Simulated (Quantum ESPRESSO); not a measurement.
**Li2O (Fm-3m): a mode Grüneisen parameter, worked out**

Aim: the Grüneisen parameter and the pressure coefficient of an optical mode of Li2O (Fm-3m).

Method: DFT LDA, scalar-relativistic, plane waves, JTH PAW pseudopotentials, in Quantum ESPRESSO 7.5.

### Step 1. The relaxed structure

The structure is cubic, space group Fm-3m (No. 225). Conventional cell: a = 4.510 Å, b = 4.510 Å, c = 4.510 Å, α = 90.00°, β = 90.00°, γ = 90.00°. Li has 4 O at 1.95 Å nearest. Nearest to O lie 8 Li at 1.95 Å. Farther neighbours and most contacts between anions are not listed.

Coordinates:

```xyz
3
Lattice="-2.2550 0.0000 2.2550 0.0000 2.2550 2.2550 -2.2550 2.2550 0.0000" Properties=species:S:1:pos:R:3 pbc="T T T"
Li   -3.3825    3.3825    3.3825
Li   -1.1275    1.1275    1.1275
O     0.0000    0.0000    0.0000
```

This is the cell after its relaxation at this level of theory, not the database cell from which that began.

### Step 2. Runs at several volumes

The relaxed cell is scaled uniformly; in this structure symmetry fixes all atoms, so nothing has to be relaxed anew. Each volume gets a ground state and a response at Γ. The mode followed is the highest one without the macroscopic field, of symmetry T2g; longitudinal polar modes lie higher. Cutoff 60 Ry, k mesh 8×8×8.

From the response at V/V₀ = 0.94:

What it wrote:

```text
[banners, grids, parts of the stress and lines that vanish by symmetry left out]
Program PHONON v.7.5
     Reading xml data from directory:

[...]
Exchange-correlation= PW
                           (   1   4   0   0   0   0   0)
[...]
kinetic-energy cut-off    =      60.0000  Ry
     charge density cut-off    =     480.0000  Ry
     convergence threshold     =      1.0E-18
[...]
Exchange-correlation= PW
                           (   1   4   0   0   0   0   0)
[...]
q = (   0.0000000   0.0000000   0.0000000 )
     49 Sym.Ops. (with q -> -q+G )
     G cutoff =  423.7334  (  25821 G-vectors)     FFT grid: ( 45, 45, 45)
     G cutoff =  211.8667  (   9185 G-vectors)  smooth grid: ( 30, 30, 30)
     number of k points=    29
[...]
Mode symmetry, O_h (m-3m)  point group:
[...]
Dielectric constant
[...]
End of electric fields calculation
          Dielectric constant in cartesian axis
          (       2.902250781       0.000000000       0.000000000 )
          (       0.000000000       2.902250781       0.000000000 )
          (      -0.000000000       0.000000000       2.902250781 )
          Effective charges (d Force / dE) in cartesian axis without acoustic sum rule applied (asr)
           atom    1  Li    Mean Z*:        0.87741
      Ex  (        0.87741       -0.00000        0.00000 )
      Ey  (       -0.00000        0.87741       -0.00000 )
      Ez  (       -0.00000       -0.00000        0.87741 )
           atom    2  Li    Mean Z*:        0.87741
      Ex  (        0.87741        0.00000        0.00000 )
      Ey  (       -0.00000        0.87741        0.00000 )
      Ez  (        0.00000        0.00000        0.87741 )
           atom    3  O     Mean Z*:       -1.75032
      Ex  (       -1.75032       -0.00000       -0.00000 )
      Ey  (       -0.00000       -1.75032        0.00000 )
      Ez  (       -0.00000        0.00000       -1.75032 )
          Effective charges Sum: Mean:        0.00450
[...]
Effective charges (d Force / dE) in cartesian axis with asr applied:
           atom    1  Li    Mean Z*:        0.87591
[...]
atom    2  Li    Mean Z*:        0.87591
[...]
atom    3  O     Mean Z*:       -1.75182
[...]
Representation #   1 modes #   1   2   3
[...]
End of self-consistent calculation
     Convergence has been achieved
     Representation #   2 modes #   4   5   6
[...]
End of self-consistent calculation
     Convergence has been achieved
     Representation #   3 modes #   7   8   9
[...]
End of self-consistent calculation
     Convergence has been achieved
[...]
Dielectric constant in cartesian axis
          (       2.902250781       0.000000000       0.000000000 )
          (       0.000000000       2.902250781       0.000000000 )
          (      -0.000000000       0.000000000       2.902250781 )
          Effective charges (d Force / dE) in cartesian axis without acoustic sum rule applied (asr)
           atom    1  Li    Mean Z*:        0.87741
      Ex  (        0.87741       -0.00000        0.00000 )
      Ey  (       -0.00000        0.87741       -0.00000 )
      Ez  (       -0.00000       -0.00000        0.87741 )
           atom    2  Li    Mean Z*:        0.87741
      Ex  (        0.87741        0.00000        0.00000 )
      Ey  (       -0.00000        0.87741        0.00000 )
      Ez  (        0.00000        0.00000        0.87741 )
           atom    3  O     Mean Z*:       -1.75032
      Ex  (       -1.75032       -0.00000       -0.00000 )
      Ey  (       -0.00000       -1.75032        0.00000 )
      Ez  (       -0.00000        0.00000       -1.75032 )
          Effective charges Sum: Mean:        0.00450
[...]
Effective charges (d Force / dE) in cartesian axis with asr applied:
           atom    1  Li    Mean Z*:        0.87591
[...]
atom    2  Li    Mean Z*:        0.87591
[...]
atom    3  O     Mean Z*:       -1.75182
[...]
q = (    0.000000000   0.000000000   0.000000000 )
[...]
freq (    1) =       0.124663 [THz] =       4.158296 [cm-1]
     freq (    2) =       0.124663 [THz] =       4.158296 [cm-1]
     freq (    3) =       0.124663 [THz] =       4.158296 [cm-1]
     freq (    4) =      16.062918 [THz] =     535.801278 [cm-1]
     freq (    5) =      16.062918 [THz] =     535.801278 [cm-1]
     freq (    6) =      16.062918 [THz] =     535.801278 [cm-1]
     freq (    7) =      18.005838 [THz] =     600.610118 [cm-1]
     freq (    8) =      18.005838 [THz] =     600.610118 [cm-1]
     freq (    9) =      18.005838 [THz] =     600.610118 [cm-1]
[...]
Mode symmetry, O_h (m-3m)  point group:
     freq (   1-   3) =          4.2  [cm-1]   --> T_1u G_15  G_4- I
     freq (   4-   6) =        535.8  [cm-1]   --> T_1u G_15  G_4- I
     freq (   7-   9) =        600.6  [cm-1]   --> T_2g G_25' G_5+ R

   JOB DONE.
```

One volume, V/V₀ = 1, is held back as a test.

```csv
V/V₀,volume (Å³/atom),pressure (GPa),ω (cm⁻¹)
0.94,7.186,6.21,600.61
0.97,7.415,2.69,579.62
1,7.645,-0.34,held back
1.03,7.874,-2.96,541.41
1.06,8.103,-5.21,523.98
```

### Step 3. The fit

The mode Grüneisen parameter is γ = −d ln ω / d ln V.

```csv
ln(V/V₀),ln ω
-0.0619,6.3979
-0.0305,6.3624
0.0296,6.2942
0.0583,6.2615
```

A straight line through these points has the slope -1.136, so γ = 1.14; at V/V₀ = 1 it predicts ω = exp(6.3277 + 0.0000) = 559.87 cm⁻¹.

A parabola of pressure against ln V through V/V₀ = 0.97, 1 and 1.03 gives the bulk modulus B = −dP/d ln V = 94 GPa at V₀. With ω₀ from the fitted line the pressure coefficient follows as dω/dP = γ ω₀ / B = 1.14 × 559.9 / 94 = 6.78 cm⁻¹/GPa.

### Step 4. The run that was held back

What it wrote:

```text
[banners, grids, parts of the stress and lines that vanish by symmetry left out]
[banner, memory and clock lines left out]
Program PHONON v.7.5

[...]
Exchange-correlation= PW
                           (   1   4   0   0   0   0   0)
[...]
kinetic-energy cut-off    =      60.0000  Ry
     charge density cut-off    =     480.0000  Ry
     convergence threshold     =      1.0E-18
[...]
Exchange-correlation= PW
                           (   1   4   0   0   0   0   0)
[...]
q = (   0.0000000   0.0000000   0.0000000 )
     49 Sym.Ops. (with q -> -q+G )
     G cutoff =  441.5781  (  27389 G-vectors)     FFT grid: ( 45, 45, 45)
     G cutoff =  220.7890  (   9721 G-vectors)  smooth grid: ( 30, 30, 30)
     number of k points=    29
[...]
Mode symmetry, O_h (m-3m)  point group:
[...]
Dielectric constant
[...]
End of electric fields calculation
          Dielectric constant in cartesian axis
          (       2.911107288       0.000000000      -0.000000000 )
          (      -0.000000000       2.911107288       0.000000000 )
          (      -0.000000000       0.000000000       2.911107288 )
          Effective charges (d Force / dE) in cartesian axis without acoustic sum rule applied (asr)
           atom    1  Li    Mean Z*:        0.88804
      Ex  (        0.88804       -0.00000        0.00000 )
      Ey  (       -0.00000        0.88804        0.00000 )
      Ez  (        0.00000        0.00000        0.88804 )
           atom    2  Li    Mean Z*:        0.88804
      Ex  (        0.88804        0.00000       -0.00000 )
[...]
(      -0.000000000       0.000000000       2.911107288 )
          Effective charges (d Force / dE) in cartesian axis without acoustic sum rule applied (asr)
           atom    1  Li    Mean Z*:        0.88804
      Ex  (        0.88804       -0.00000        0.00000 )
      Ey  (       -0.00000        0.88804        0.00000 )
      Ez  (        0.00000        0.00000        0.88804 )
           atom    2  Li    Mean Z*:        0.88804
      Ex  (        0.88804        0.00000       -0.00000 )
      Ey  (       -0.00000        0.88804        0.00000 )
      Ez  (       -0.00000        0.00000        0.88804 )
           atom    3  O     Mean Z*:       -1.77164
      Ex  (       -1.77164        0.00000        0.00000 )
      Ey  (        0.00000       -1.77164       -0.00000 )
      Ez  (        0.00000       -0.00000       -1.77164 )
          Effective charges Sum: Mean:        0.00445
[...]
Effective charges (d Force / dE) in cartesian axis with asr applied:
           atom    1  Li    Mean Z*:        0.88656
[...]
atom    2  Li    Mean Z*:        0.88656
[...]
atom    3  O     Mean Z*:       -1.77312
[...]
q = (    0.000000000   0.000000000   0.000000000 )
[...]
freq (    1) =       0.127139 [THz] =       4.240905 [cm-1]
     freq (    2) =       0.127139 [THz] =       4.240905 [cm-1]
     freq (    3) =       0.127139 [THz] =       4.240905 [cm-1]
     freq (    4) =      14.380747 [THz] =     479.690073 [cm-1]
     freq (    5) =      14.380747 [THz] =     479.690073 [cm-1]
     freq (    6) =      14.380747 [THz] =     479.690073 [cm-1]
     freq (    7) =      16.786109 [THz] =     559.924341 [cm-1]
     freq (    8) =      16.786109 [THz] =     559.924341 [cm-1]
     freq (    9) =      16.786109 [THz] =     559.924341 [cm-1]
[...]
Mode symmetry, O_h (m-3m)  point group:
     freq (   1-   3) =          4.2  [cm-1]   --> T_1u G_15  G_4- I
     freq (   4-   6) =        479.7  [cm-1]   --> T_1u G_15  G_4- I
     freq (   7-   9) =        559.9  [cm-1]   --> T_2g G_25' G_5+ R
```

It gives 559.92 cm⁻¹ against the predicted 559.87 cm⁻¹, a miss of 0.05 cm⁻¹.

### Step 5. Results

```yaml
mode_grueneisen_parameter: 1.136
bulk_modulus: 93.9 GPa
pressure_coefficient: 6.78 cm⁻¹/GPa
```

What this shows: The highest optical mode of Li2O (Fm-3m) without the LO-TO term stiffens by 6.78 cm⁻¹ a GPa near the relaxed volume, with γ = 1.14. The power law meets all 5 runs within 0.01 %. Such a coefficient turns a measured shift of this mode into a hydrostatic stress; uniaxial or biaxial stress splits the mode and needs deformation potentials. These are harmonic values at zero temperature for the structure held cubic, which a run at Γ can't show to be stable; the bulk modulus rests on three points.

Measured cost of this study's runs, whether or not they are used above (LDA, Li2O, 3 atoms, k-mesh 8×8×8, cutoff 60 Ry), all on 4 MPI ranks of Arm Neoverse V1, shared host:

| program | run | runs | wall time |
| --- | --- | --- | --- |
| Quantum ESPRESSO's pw.x | SCF | 5 | 3 to 3.2 s each |
| Quantum ESPRESSO's ph.x | phonons by linear response | 5 | 41 to 45 s each |

Each time is that of one step. Some steps read the files of earlier runs, which need not all be listed here.

[Host names and launcher messages were left out of these logs when they were recorded.]

[Logs are printed without paths, hosts, clocks, repeated set-up lines and the standing remarks that a program may print on its own settings, such as how far it seeks lower states.]

[Hosts, paths, dates, database ids (printed as entryN), source tags and the programs' standing remarks are cut or masked in the printed files.]
